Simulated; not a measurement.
**SrHfO3 (Pm-3m): the dielectric response by several routes**

Aim: the electronic dielectric constant of SrHfO3 (Pm-3m) by perturbation theory, a sum over states and the RPA step of G0W0.

Main program and level: unnamed code; linear response on LDA, plane waves, PAW.

This is a report of a sequence of runs, with most program output left out.

## (1) The structure

It takes space group Pm-3m (No. 221, cubic). The conventional cell has a = 4.114 Å, b = 4.114 Å, c = 4.114 Å, α = 90.00°, β = 90.00°, γ = 90.00°. Nearest to Sr lie 12 O at 2.91 Å. Hf has 6 O at 2.06 Å nearest. Nearest to O lie 2 Hf at 2.06 Å and 4 Sr at 2.91 Å. Farther neighbours and most contacts between anions are not listed.

The cell and positions come from the Crystallography Open Database and are kept as given unless a step says otherwise. Spin-orbit coupling is left out unless a step names it. The default PAW set here is soft_1. Its files were made with PBE; for other functionals the partial waves and projectors stay those of PBE.

## (2) Response to a homogeneous field

ε∞ sets how strongly the crystal screens. Perturbation theory gives it with local fields and without a sum over empty bands.

This step: dielectric response by perturbation theory, LDA, plane waves, PAW.

The input, input.yaml:

```yaml
crystal:
  lattice:
    - [4.1138, 0.0, 0.0]
    - [0.0, 4.1138, 0.0]
    - [0.0, 0.0, 4.1138]
  atoms:
    - { symbol: Sr, position: [0.5, 0.5, 0.5] }
    - { symbol: Hf, position: [0.0, 0.0, 0.0] }
    - { symbol: O, position: [0.5, 0.0, 0.0] }
    - { symbol: O, position: [0.0, 0.5, 0.0] }
    - { symbol: O, position: [0.0, 0.0, 0.5] }
kpoints:
  mp_grid: { grid: [6, 6, 6] }
hamiltonian:
  xc: lda
  pseudopotentials: { kind: paw, paw: { folder: "./paw" } }
scf:
  occupations: { method: fixed }
dielectric: {}
```

Run with:

```console
> dft run input.yaml --threads 3 --pin off --max-ram 92160MiB --backend cuda --events-out ev --progress --plain --runs-dir out --devices 1 --max-vram 13GiB
```

Wall time 38 s (1 × NVIDIA H100 80GB HBM3 (shared by 6 runs) with 3 threads of AMD EPYC 7R13 (Zen 3), shared host); peak memory 1.3 GiB.

Numbers from this step:

| Quantity | Value |
| --- | --- |
| stated error of ε∞ | 0.013 |

One over ε∞ averages 0.22, near the quarter of exact exchange in PBE0.

High-frequency dielectric tensor:

```
4.48 0.00 0.00
0.00 4.48 0.00
0.00 0.00 4.48
```

Born effective charge (e), principal values of the symmetric part by kind of site:

```
atom  atoms with these values    low  middle   high   mean
 Sr1                        1   2.58    2.58   2.58   2.58
 Hf2                        1   5.78    5.78   5.78   5.78
  O3                        3  -4.64   -1.86  -1.86  -2.79
```

In full for Sr1:

```
2.58 0.00 0.00
0.00 2.58 0.00
0.00 0.00 2.58
```

## (3) Independent-particle spectrum

The independent-particle spectrum shows where the oscillator strength lies, before excitons and local fields.

This step: independent-particle optics on LDA, plane waves, PAW.

Changes to input.yaml since step 2:

```diff
@@ -18,2 +18,4 @@
   occupations: { method: fixed }
-dielectric: {}
+  n_extra_bands: 47
+output:
+  optics: { e_range: [0, 25], de: 0.1, sigma: 0.2 }
```

Run time: 27 s. Hardware: 1 × NVIDIA H100 80GB HBM3 (shared by 6 runs) with 3 threads; peak memory 1.4 GiB; 31 s of CPU time.

This step gave:

```yaml
eps_infinity_without_local_fields_xx_yy_zz: 4.685, 4.685, 4.685
electrons_in_the_f_sum_xx_yy_zz: 32.30, 32.30, 32.30
bands_in_the_explicit_sum_the_static_value_is_completed_to_all_bands: 74
```

The sum gives ε∞ = 4.68 without local fields.

Independent particles, no local fields, Gaussian width 0.2 eV. ε₂, xx=yy=zz against photon energy; read off at these points:

```
photon energy (eV)  ε₂, xx=yy=zz
              3.00             0
              3.50       0.00114
              4.00         0.281
              4.50          1.08
              5.00          2.81
              5.50          3.96
              6.00          5.37
              6.50          9.17
              6.70          9.93
              7.00          7.16
              7.50          4.08
              8.00          3.62
              8.50          2.46
              9.00          2.17
              9.50          4.19
             10.00          4.36
             10.50          4.75
             10.70          5.09
             11.00          4.29
             11.50          2.73
             12.00          2.31
             12.50          1.99
             13.00          1.16
             13.50         0.984
             14.00          1.48
             14.50          1.50
             15.00          1.53
             15.50          1.53
             16.00          1.35
             16.50          1.20
             17.00          1.12
             17.50          1.09
             18.00          1.08
             18.50         0.981
             19.00          1.01
             19.50          1.05
             20.00          1.14
             20.50          1.42
             21.00          1.99
             21.50          2.84
             22.00          2.46
             22.50          2.36
             23.00          2.95
             23.40          3.23
             23.50          3.20
             24.00          1.31
             24.50          1.17
             25.00         0.727
```

The loss function, xx=yy=zz has structure finer than the step of the table below, so its rows give means over 1 eV, whole bins alone (the curve runs from 0 to 25 eV). Peaks (eV: height): 8.5: 0.334, 13.2: 0.985, 16.1: 0.659, 22.2: 0.416.

Independent particles, no local fields, Gaussian width 0.2 eV. Table of loss function, xx=yy=zz by photon energy; means over each step:

```
photon energy (eV)  loss function, xx=yy=zz
                 3                   2.1e-6
                 4                  0.00690
                 5                   0.0395
                 6                   0.0643
                 7                    0.148
                 8                    0.275
                 9                    0.211
                10                    0.188
                11                    0.239
                12                    0.430
                13                    0.748
                14                    0.513
                15                    0.512
                16                    0.597
                17                    0.575
                18                    0.511
                19                    0.394
                20                    0.294
                21                    0.252
                22                    0.364
                23                    0.328
                24                    0.440
```

Independent particles, no local fields, Gaussian width 0.2 eV. ε₁, xx=yy=zz against photon energy:

photon energy (eV), ε₁, xx=yy=zz and a bar from the least value:
```
      0.0       4.63 ###################
      0.5       4.65 ####################
      1.0       4.70 ####################
      1.5       4.78 ####################
      2.0       4.91 ####################
      2.5       5.10 #####################
      3.0       5.38 ######################
      3.5       5.83 ########################
      4.0       6.66 ##########################
      4.5       7.64 ##############################
      5.0       7.75 ##############################
      5.5       7.47 #############################
      6.0       7.47 #############################
      6.5       5.91 ########################
      7.0      -0.15 ###
      7.5       0.44 #####
      8.0       1.00 #######
      8.5       1.15 ########
      9.0       2.71 #############
      9.5       2.93 ##############
     10.0       1.91 ##########
     10.5       1.30 ########
     11.0      -0.58 ##
     11.5      -0.76 #
     12.0      -0.29 ###
     12.5      -0.26 ###
     13.0      -0.17 ###
     13.5       0.67 ######
     14.0       1.02 #######
     14.5       0.73 ######
     15.0       0.89 #######
     15.5       0.74 ######
     16.0       0.53 ######
     16.5       0.78 #######
     17.0       0.82 #######
     17.5       0.89 #######
     18.0       0.97 #######
     18.5       1.04 #######
     19.0       1.28 ########
     19.5       1.38 #########
     20.0       1.63 #########
     20.5       1.85 ##########
     21.0       2.05 ###########
     21.5       1.41 #########
     22.0       0.64 ######
     22.5       0.99 #######
     23.0       0.51 ######
     23.5      -0.80 #
     24.0      -1.15 
     24.5      -0.78 #
     25.0      -0.50 ##
```

## (4) RPA screening from the G0W0 run

G0W0 replaces the xc potential by the self-energy, built once from these orbitals. Only a window of levels is corrected, while the sums run over the empty bands that the input names.

This step: G0W0 on LDA, plane waves, PAW.

input.yaml, the sections that differ from step 3:

```yaml
kpoints:
  mp_grid: { grid: [4, 4, 4] }
scf:
  occupations: { method: fixed }
gw:
  n_empty_bands: 551
  ecut_chi: 230.0
  qp_bands: [v2, c2]
  qp_kpoints: band_edges
  screening: { model: contour_deformation }
# crystal, hamiltonian: as in step 3
# output: removed
```

The job ended after 14 s (1 × NVIDIA H100 80GB HBM3 (shared by 6 runs) with 3 threads; peak memory 1.6 GiB; 14 s of CPU time).

Numbers from this step:

| Property | Result |
| --- | --- |
| bands summed | 578 |
| RPA ε∞ on this mesh (eigenvalues) | 4.422, 4.422, 4.422 |
| plane waves in the screening matrix | 515 |
| G0W0 gap on the mesh | 5.518 eV |
| k of the valence top | -0.5, -0.5, -0.5 |
| k of the conduction bottom | 0, 0, 0 |
| starting gap on the mesh | 3.639 eV |
| least direct G0W0 gap on the computed points | 5.795 eV |

The gap on the mesh goes from 3.64 eV to 5.52 eV, a correction of +1.88 eV. Between the two edge states, bare exchange in place of the xc potential would open the gap by 10.67 eV, and correlation takes back 8.79 eV.

Mean over the mesh in bins of 0.25 1/Å. Table of static inverse dielectric function, diagonal by length of q+G:

```
length of q+G (Å⁻¹)  static inverse dielectric function, diagonal
               0.49                                         0.279
               0.80                                         0.342
               1.21                                         0.441
               1.51                                         0.511
               2.01                                         0.619
               2.27                                         0.669
               2.50                                         0.709
               3.01                                         0.782
               3.26                                         0.810
               3.53                                         0.836
               4.00                                         0.872
               4.26                                         0.888
               4.75                                         0.913
               5.00                                         0.924
               5.26                                         0.934
               5.75                                         0.950
               6.00                                         0.957
               6.25                                         0.962
               6.75                                         0.973
               7.00                                         0.977
               7.50                                         0.983
               7.71                                         0.986
```

## (5) The values together

Times are wall times on 1 × NVIDIA H100 80GB HBM3 (shared by 6 runs) with 3 threads of AMD EPYC 7R13 (Zen 3), shared host, good to a factor of about two.

```
                                          method                            mesh  ε∞, low  middle  high  mean  time
perturbation theory (local fields and xc kernel)  6×6×6 (response on 216 points)     4.48    4.48  4.48  4.48  38 s
               sum over states (no local fields)                           6×6×6     4.68    4.68  4.68  4.68  27 s
           RPA with local fields, on the GW mesh                           4×4×4     4.42    4.42  4.42  4.42  14 s
```

## (6) What came out

```yaml
perturbation_theory_local_fields_and_xc_kernel: 4.48, 4.48, 4.48
sum_over_states_no_local_fields: 4.68, 4.68, 4.68
rpa_with_local_fields_on_the_gw_mesh: 4.42, 4.42, 4.42
```

**Reading.** Mean Born effective charge: Sr1 2.58, Hf2 5.78, O3 -2.79 e. Distinct peaks of the ε₂, xx=yy=zz stand at 6.7, 10.7 and 23.4 eV; the one at 6.7 eV is strongest. The most distinct maxima of the loss function, xx=yy=zz lie at 8.5, 13.2, 16.1 and 22.2 eV, the highest at 13.2 eV. The sum without local fields gives 4.68 in the mean against 4.48 by perturbation theory; local fields lower ε∞ and the xc kernel gives part of it back, though the sum also carries the error of its own mesh. The RPA values on the 4×4×4 mesh average 0.99 times those of perturbation theory (means 4.42 and 4.48). Without the xc kernel RPA should lie a little lower, and the mean does, by little. LDA usually puts the gap too low, which tends to raise ε∞. Ions are clamped, so the lattice part of the static constant is not in these numbers.

[Paths, hosts, dates, memory and timing lines, banners, echoed tables and standing remarks are left out of the program output.]

[Logs are printed without paths, hosts, clocks, repeated set-up lines and the standing remarks that a program may print on its own settings, such as how far it seeks lower states.]

[Runs of the session that timed out or met a known fault of the program may be left out.]

[Cells called generated may have been cut or substituted from an entry of the Crystallography Open Database or the Materials Project.]

[Hosts, paths, dates, database ids (printed as entryN), source tags and the programs' standing remarks are cut or masked in the printed files.]
